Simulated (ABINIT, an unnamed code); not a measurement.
# GaP (P6_3mc): one start, several treatments of the self-energy, part 2 of 2

How much does the gap of GaP (P6_3mc) depend on the approximation to the self-energy?

ABINIT 10.8.3; LDA and many-body steps on it, plane waves. Known limits of the many-body steps: not at the basis limit; no spin-orbit coupling; coarse k mesh.

So far. Step 4 (G0W0, Godby-Needs plasmon pole): The gap on the mesh goes from 1.19 eV to 2.19 eV, a correction of +1.00 eV. Step 5 (G0W0, Hybertsen-Louie plasmon pole): Against G0W0 in ABINIT (3×3×2 mesh, 238 bands, screening to 176.9 eV, Godby-Needs plasmon pole), the gap moves by +0.150 eV.

## (6) G0W0, von der Linden-Horsch plasmon pole

Level of this step: G0W0 on LDA, plane waves, norm-conserving pseudopotentials (ABINIT).

The input, run.abi:

```
acell 3*1.0 Angstrom
rprim 
  3.841718884622 -0.000000000005 0.000000000000
  -1.920859442307 3.327026148284 0.000000000000
  0.000000000000 0.000000000000 6.332932730000
ntypat 2
znucl 31 15
natom 4
typat 1 1 2 2
xred 
  0.666666666667 0.333333333333 0.500054490000
  0.333333333333 0.666666666667 0.000054490000
  0.666666666667 0.333333333333 0.873945510000
  0.333333333333 0.666666666667 0.373945510000
pp_dirpath "pseudos"
pseudos "Ga.upf, P.upf"
ecut 45
ngkpt 3 3 2
nshiftk 1
shiftk 0 0 0
kptopt 1
chksymbreak 0
istwfk *1
occopt 1
irdwfk 1
optdriver 4
nband 238
gwcalctyp 0
ecutsigx 45
symsigma 1
nkptgw 1
kptgw 
  0.0000000000 0.0000000000 0.0000000000
bdgw 
  25 28
ecuteps 6.5
irdscr 1
ppmodel 3
indata_prefix "in"
outdata_prefix "out"
tmpdata_prefix "tmp"
```

Started as:

```
$ OMP_NUM_THREADS=1 mpirun -n 8 abinit run.abi > log
```

Numbers of over 12 decimals in the logs are rounded to 6 here.

What it wrote:

```text
.Version 10.8.3 of ABINIT. v10.8.2 released Aug 2026.

 Symmetries : space group P6_3 m c (#186); Bravais hP (primitive hexag.)
[... echo of the input left out ...]
== DATASET  1 ==================================================================
-   mpi_nproc: 8, omp_nthreads: 1 (-1 if OMP is not activated)

--- !DatasetInfo
iteration_state: {dtset: 1, }
dimensions: {natom: 4, nkpt: 6, mband: 238, nsppol: 1, nspinor: 1, nspden: 1, mpw: 7893, }
cutoff_energies: {ecut:  45.0, pawecutdg:  -1.0, }
[...]
26   5.178 -13.249 -15.208   0.620   0.845  -0.183 -14.381  -1.132   4.046
       27   6.366 -12.238  -7.446  -4.794   0.861  -0.161 -12.240  -0.002   6.365
       28   6.783 -13.132  -8.164  -4.955   0.854  -0.171 -13.121   0.011   6.794

== END DATASET(S) ==============================================================
================================================================================

 -outvars: echo values of variables after computation  --------
           etotal      0.0000000000E+00
            nband         238
             nkpt           6
          spgroup         186
 [... the other variables as echoed above ...]

 Calculation completed.
```

This step gave:

* G0W0 gap on the points computed: 2.319 eV
* starting gap on the mesh: 1.189 eV
* k of the valence top: 0, 0, 0
* k of the conduction bottom: 0, 0, 0
* least direct G0W0 gap on the computed points: 2.319 eV

Against G0W0 in ABINIT (3×3×2 mesh, 238 bands, screening to 176.9 eV, Godby-Needs plasmon pole), the gap moves by +0.126 eV.

## (7) One-shot Hartree-Fock

This step: one-shot Hartree-Fock on LDA, plane waves, norm-conserving pseudopotentials.

Changes to run.abi since step 6:

```diff
@@ -26,4 +26,4 @@
 optdriver 4
-nband 238
-gwcalctyp 0
+nband 30
+gwcalctyp 5
 ecutsigx 45
@@ -35,5 +35,4 @@
   25 28
-ecuteps 6.5
-irdscr 1
-ppmodel 3
+ixc_sigma 40
+fftgw 31
 indata_prefix "in"
```

What it wrote:

```text
.Version 10.8.3 of ABINIT. v10.8.2 released Aug 2026.

 Symmetries : space group P6_3 m c (#186); Bravais hP (primitive hexag.)
[... echo of the input left out ...]
== DATASET  1 ==================================================================
-   mpi_nproc: 8, omp_nthreads: 1 (-1 if OMP is not activated)

--- !DatasetInfo
iteration_state: {dtset: 1, }
dimensions: {natom: 4, nkpt: 6, mband: 30, nsppol: 1, nspinor: 1, nspden: 1, mpw: 7893, }
cutoff_energies: {ecut:  45.0, pawecutdg:  -1.0, }
[...]
26   5.178 -13.249 -15.208   0.000   1.000   0.000 -15.208  -1.958   3.220
       27   6.366 -12.238  -7.446   0.000   1.000   0.000  -7.446   4.792  11.158
       28   6.783 -13.132  -8.164   0.000   1.000   0.000  -8.164   4.967  11.751

== END DATASET(S) ==============================================================
================================================================================

 -outvars: echo values of variables after computation  --------
           etotal      0.0000000000E+00
            nband          30
             nkpt           6
          spgroup         186
 [... the other variables as echoed above ...]

 Calculation completed.
```

Numbers from this step:

```
quasiparticle gap on the points computed              : 7.938 eV
starting gap on the mesh                              : 1.189 eV
k of the valence top                                  : 0, 0, 0
k of the conduction bottom                            : 0, 0, 0
least direct quasiparticle gap on the computed points : 7.938 eV
```

Against G0W0 in ABINIT (3×3×2 mesh, 238 bands, screening to 176.9 eV, Godby-Needs plasmon pole), the gap moves by +5.745 eV.

## (8) The runs together

```
                                     run   mesh  bands  screening cutoff (eV)  DFT gap (eV)  gap on the mesh (eV)  direct (eV)  ε∞ used
          G0W0, Godby-Needs plasmon pole  3×3×2    238                  176.9         1.189                 2.193        2.193    21.68
      G0W0, Hybertsen-Louie plasmon pole  3×3×2    238                  176.9         1.189                 2.343        2.343    21.68
G0W0, von der Linden-Horsch plasmon pole  3×3×2    238                  176.9         1.189                 2.319        2.319    21.68
                   one-shot Hartree-Fock  3×3×2      -                      -         1.189                 7.938        7.938        -
```

## (9) Outcome

| Item | Value |
| --- | --- |
| G0W0, Godby-Needs plasmon pole | 2.193 eV |
| G0W0, Hybertsen-Louie plasmon pole | 2.343 eV |
| G0W0, von der Linden-Horsch plasmon pole | 2.319 eV |
| one-shot Hartree-Fock | 7.938 eV |
| known limits | not at the basis limit; no spin-orbit coupling; coarse k mesh |

G0W0, Hybertsen-Louie plasmon pole: +0.150 eV against G0W0, Godby-Needs plasmon pole. G0W0, von der Linden-Horsch plasmon pole: +0.126 eV against G0W0, Godby-Needs plasmon pole. One-shot Hartree-Fock: +5.745 eV against G0W0, Godby-Needs plasmon pole. Bare exchange alone opens the gap to 7.94 eV; against G0W0, correlation takes back 5.74 eV. Bands and cutoff are finite, so the gap is not at the basis limit. The miss can reach some tenths of an eV and take either sign; the mesh is an error of its own. In the G0W0 runs levels were corrected at 1 k point alone, so a gap called «on the mesh» is the least over those, and an edge elsewhere would be missed. The 3×3×2 mesh is coarse for this cell, which bears on the long-range parts of exchange and screening. The many-body steps are scalar-relativistic: spin-orbit coupling is not in them.

[Paths, hosts, dates, memory and timing lines, banners, echoed tables and standing remarks are left out of the program output.]

[Logs are printed without paths, hosts, clocks, repeated set-up lines and the standing remarks that a program may print on its own settings, such as how far it seeks lower states.]

[Runs of the session that timed out or met a known fault of the program may be left out.]

[Hosts, paths, dates, database ids (printed as entryN), source tags and the programs' standing remarks are cut or masked in the printed files.]

[G0W0 gaps are taken among the corrected bands and points alone; a level outside them can change the order at an edge.]

[Where the unnamed code stands beside ABINIT at settings called matched, ABINIT's density can come from a denser mesh and the files from another edition; pairs whose starting gaps differed by over 0.03 eV were left out, so agreement reads better than it is.]
